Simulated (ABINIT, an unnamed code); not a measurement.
# CaCd2P2 (P-3m1): bands and cutoff in G0W0 with ABINIT

Aim: raise bands and screening cutoff together for CaCd2P2 (P-3m1) and follow gap and time.

Method: LDA and many-body steps on it, plane waves, in ABINIT 10.8.3.

Report form: the programs' logs are mostly left out.

## Step 1: The structure

Symmetry: P-3m1, No. 164, trigonal system. The conventional cell has a = 4.277 Å, b = 4.277 Å, c = 7.031 Å, α = 90.00°, β = 90.00°, γ = 120.00°. Ca has 6 P at 2.99 Å nearest. Nearest to Cd lie 4 P at 2.62 to 2.79 Å. P has 4 Cd at 2.62 to 2.79 Å and 3 Ca at 2.99 Å nearest. Farther neighbours are not listed.

The cell and positions come from the Crystallography Open Database and are kept as given unless a step says otherwise.

## Step 2: Empty states on the mesh, 3×3×2 mesh, 398 bands

This step: ABINIT 10.8.3; DFT, LDA, plane waves, norm-conserving pseudopotentials.

The sums over transitions need many empty states on a uniform mesh; this step solves for them.

run.abi reads:

```
acell 3*1.0 Angstrom
rprim 
  4.277000000008 -0.000000000002 0.000000000000
  -2.138500000002 3.703990651994 0.000000000000
  0.000000000000 0.000000000000 7.031000000000
ntypat 3
znucl 20 48 15
natom 5
typat 1 2 2 3 3
xred 
  0.000000000000 0.000000000000 0.000000000000
  0.333333333333 0.666666666667 0.636900000000
  0.666666666667 0.333333333333 0.363100000000
  0.333333333333 0.666666666667 0.240500000000
  0.666666666667 0.333333333333 0.759500000000
pp_dirpath "pseudos"
pseudos "Ca.upf, Cd.upf, P.upf"
ecut 47
ngkpt 3 3 2
nshiftk 1
shiftk 0 0 0
kptopt 1
chksymbreak 0
iscf -2
irdden 1
istwfk *1
nband 398
nbdbuf 36
tolwfr 1e-09
nstep 60
prtvol 0
indata_prefix "in"
outdata_prefix "out"
tmpdata_prefix "tmp"
```

Launch:

```
> OMP_NUM_THREADS=1 mpirun -n 8 abinit run.abi > log
```

It took 6.5 min on 8 MPI ranks of Arm Neoverse V2, shared host; peak memory 1.2 GiB.

This step gave:

```yaml
gap: 0.6846 eV
k_of_the_valence_top: 0, 0, 0
k_of_the_conduction_bottom: 0, 0, 0
least_direct_gap: 0.6846 eV
k_points_computed: 6
lowest_point_of_the_top_converged_band_above_the_valence_top: 107.6423 eV
```

On this mesh the gap is 0.685 eV.

The density comes from a self-consistent run that is not shown.

## Step 3: Screening, 3×3×2 mesh, 71 bands, screening to 76.2 eV

The RPA dielectric matrix is built and inverted for each q.

This step: RPA screening on LDA, plane waves, norm-conserving pseudopotentials.

Edit run.abi of step 2 so:

```diff
@@ -23,10 +23,11 @@
 chksymbreak 0
-iscf -2
-irdden 1
 istwfk *1
-nband 398
-nbdbuf 36
-tolwfr 1e-09
-nstep 60
-prtvol 0
+occopt 1
+irdwfk 1
+optdriver 3
+nband 71
+ecuteps 2.8
+inclvkb 2
+awtr 1
+symchi 1
 indata_prefix "in"
```

It took 17 s on 8 MPI ranks; peak memory 2.2 GiB; 2.3 min of CPU time.

This step gave:

```
ε∞ with local fields, on this mesh, along the program's q direction : 50.19
the same without local fields                                       : 54.24
plasma frequency                                                    : 27.25 eV
plane waves in the screening matrix                                 : 149
```

Local fields lower ε∞ by 7 %. On a Γ-centred mesh this coarse the value itself is usually too large, while a short band sum pulls it down.

## Step 4: 71 bands, 76.2 eV

The self-energy is evaluated for the states that the input lists, and the levels follow from it, in one-shot runs by the linearised quasiparticle equation.

This step: G0W0 on LDA, plane waves, norm-conserving pseudopotentials.

Edit run.abi of step 3 so:

```diff
@@ -26,8 +26,15 @@
 irdwfk 1
-optdriver 3
+optdriver 4
 nband 71
+gwcalctyp 0
+ecutsigx 47
+symsigma 1
+nkptgw 1
+kptgw 
+  0.0000000000 0.0000000000 0.0000000000
+bdgw 
+  29 32
 ecuteps 2.8
-inclvkb 2
-awtr 1
-symchi 1
+irdscr 1
+ppmodel 1
 indata_prefix "in"
```

Wall time 4.1 s (8 MPI ranks); peak memory 0.72 GiB.

This step gave:

```yaml
g0w0_gap_on_the_points_computed: 1.448 eV
starting_gap_on_the_mesh: 0.6846 eV
k_of_the_valence_top: 0, 0, 0
k_of_the_conduction_bottom: 0, 0, 0
z_at_the_valence_top: 0.78
z_at_the_conduction_bottom: 0.795
least_direct_g0w0_gap_on_the_computed_points: 1.448 eV
```

The gap on the mesh goes from 0.68 eV to 1.45 eV, a correction of +0.76 eV.

## Step 5: Screening, 3×3×2 mesh, 165 bands, screening to 141.5 eV

This step: RPA screening on LDA, plane waves, norm-conserving pseudopotentials.

Edit run.abi of step 4 so:

```diff
@@ -26,15 +26,8 @@
 irdwfk 1
-optdriver 4
-nband 71
-gwcalctyp 0
-ecutsigx 47
-symsigma 1
-nkptgw 1
-kptgw 
-  0.0000000000 0.0000000000 0.0000000000
-bdgw 
-  29 32
-ecuteps 2.8
-irdscr 1
-ppmodel 1
+optdriver 3
+nband 165
+ecuteps 5.2
+inclvkb 2
+awtr 1
+symchi 1
 indata_prefix "in"
```

Wall time 58 s (8 MPI ranks); peak memory 3.4 GiB; 7.8 min of CPU time.

This step gave:

```
ε∞ with local fields, on this mesh, along the program's q direction : 50.43
the same without local fields                                       : 54.34
plasma frequency                                                    : 27.25 eV
plane waves in the screening matrix                                 : 391
```

## Step 6: 165 bands, 141.5 eV

This step: G0W0 on LDA, plane waves, norm-conserving pseudopotentials.

Edit run.abi of step 5 so:

```diff
@@ -26,8 +26,15 @@
 irdwfk 1
-optdriver 3
+optdriver 4
 nband 165
+gwcalctyp 0
+ecutsigx 47
+symsigma 1
+nkptgw 1
+kptgw 
+  0.0000000000 0.0000000000 0.0000000000
+bdgw 
+  29 32
 ecuteps 5.2
-inclvkb 2
-awtr 1
-symchi 1
+irdscr 1
+ppmodel 1
 indata_prefix "in"
```

Wall time 7.2 s (8 MPI ranks); peak memory 2.2 GiB; 56 s of CPU time.

Numbers from this step:

- G0W0 gap on the points computed: 1.385 eV
- starting gap on the mesh: 0.6846 eV
- k of the valence top: 0, 0, 0
- k of the conduction bottom: 0, 0, 0
- Z at the valence top: 0.779
- Z at the conduction bottom: 0.794
- least direct G0W0 gap on the computed points: 1.385 eV

Against G0W0 in ABINIT (3×3×2 mesh, 71 bands, screening to 76.2 eV, Godby-Needs plasmon pole), the gap moves by −0.063 eV.

## Step 7: Screening, 3×3×2 mesh, 362 bands, screening to 217.7 eV

This step: RPA screening on LDA, plane waves, norm-conserving pseudopotentials.

Edit run.abi of step 6 so:

```diff
@@ -26,15 +26,8 @@
 irdwfk 1
-optdriver 4
-nband 165
-gwcalctyp 0
-ecutsigx 47
-symsigma 1
-nkptgw 1
-kptgw 
-  0.0000000000 0.0000000000 0.0000000000
-bdgw 
-  29 32
-ecuteps 5.2
-irdscr 1
-ppmodel 1
+optdriver 3
+nband 362
+ecuteps 8
+inclvkb 2
+awtr 1
+symchi 1
 indata_prefix "in"
```

The job ended after 3.9 min (8 MPI ranks; peak memory 5.1 GiB).

This step gave:

| Quantity | Value |
| --- | --- |
| ε∞ with local fields, on this mesh, along the program's q direction | 50.46 |
| the same without local fields | 54.36 |
| plasma frequency | 27.25 eV |
| plane waves in the screening matrix | 785 |

## Step 8: 362 bands, 217.7 eV

This step: G0W0 on LDA, plane waves, norm-conserving pseudopotentials.

Edit run.abi of step 7 so:

```diff
@@ -26,8 +26,15 @@
 irdwfk 1
-optdriver 3
+optdriver 4
 nband 362
+gwcalctyp 0
+ecutsigx 47
+symsigma 1
+nkptgw 1
+kptgw 
+  0.0000000000 0.0000000000 0.0000000000
+bdgw 
+  29 32
 ecuteps 8
-inclvkb 2
-awtr 1
-symchi 1
+irdscr 1
+ppmodel 1
 indata_prefix "in"
```

Wall time 32 s (8 MPI ranks); peak memory 5.1 GiB; 4.2 min of CPU time.

Numbers from this step:

```
G0W0 gap on the points computed              : 1.417 eV
starting gap on the mesh                     : 0.6846 eV
k of the valence top                         : 0, 0, 0
k of the conduction bottom                   : 0, 0, 0
least direct G0W0 gap on the computed points : 1.417 eV
```

Against G0W0 in ABINIT (3×3×2 mesh, 165 bands, screening to 141.5 eV, Godby-Needs plasmon pole), the gap moves by +0.032 eV.

## Step 9: The runs together

Times are wall times on 8 MPI ranks of Arm Neoverse V2, shared host, good to a factor of about two. A run's time includes the screening step that it read.

```csv
run,mesh,bands,screening cutoff (eV),DFT gap (eV),gap on the mesh (eV),direct (eV),ε∞ used,time
"71 bands, 76.2 eV",3×3×2,71,76.2,0.685,1.448,1.448,50.19,22 s
"165 bands, 141.5 eV",3×3×2,165,141.5,0.685,1.385,1.385,50.43,66 s
"362 bands, 217.7 eV",3×3×2,362,217.7,0.685,1.417,1.417,50.46,4.4 min
```

## Step 10: Outcome

| Property | Result |
| --- | --- |
| 71 bands, 76.2 eV | 1.448 eV |
| 165 bands, 141.5 eV | 1.385 eV |
| 362 bands, 217.7 eV | 1.417 eV |
| known limits | not at the basis limit; mesh may overstate the screening; no spin-orbit coupling; coarse k mesh |

What this shows: From the first rung to the last the gap moves by −0.03 eV for 12 times the time. The gap turns back along the series, so no limit is drawn from it. In the G0W0 runs levels were corrected at 1 k point alone, so a gap called «on the mesh» is the least over those, and an edge elsewhere would be missed. The 3×3×2 mesh is coarse for this cell, which bears on the long-range parts of exchange and screening. The RPA ε∞ on this mesh reaches over 25; with a narrow direct gap a coarse mesh can overstate it, and the correction is then too small. The many-body steps are scalar-relativistic: spin-orbit coupling is not in them.

[Paths, hosts, dates, memory and timing lines, banners, echoed tables and standing remarks are left out of the program output.]

[Logs are printed without paths, hosts, clocks, repeated set-up lines and the standing remarks that a program may print on its own settings, such as how far it seeks lower states.]

[Runs of the session that timed out or met a known fault of the program may be left out.]

[Hosts, paths, dates, database ids (printed as entryN), source tags and the programs' standing remarks are cut or masked in the printed files.]

[G0W0 gaps are taken among the corrected bands and points alone; a level outside them can change the order at an edge.]

[Where the unnamed code stands beside ABINIT at settings called matched, ABINIT's density can come from a denser mesh and the files from another edition; pairs whose starting gaps differed by over 0.03 eV were left out, so agreement reads better than it is.]
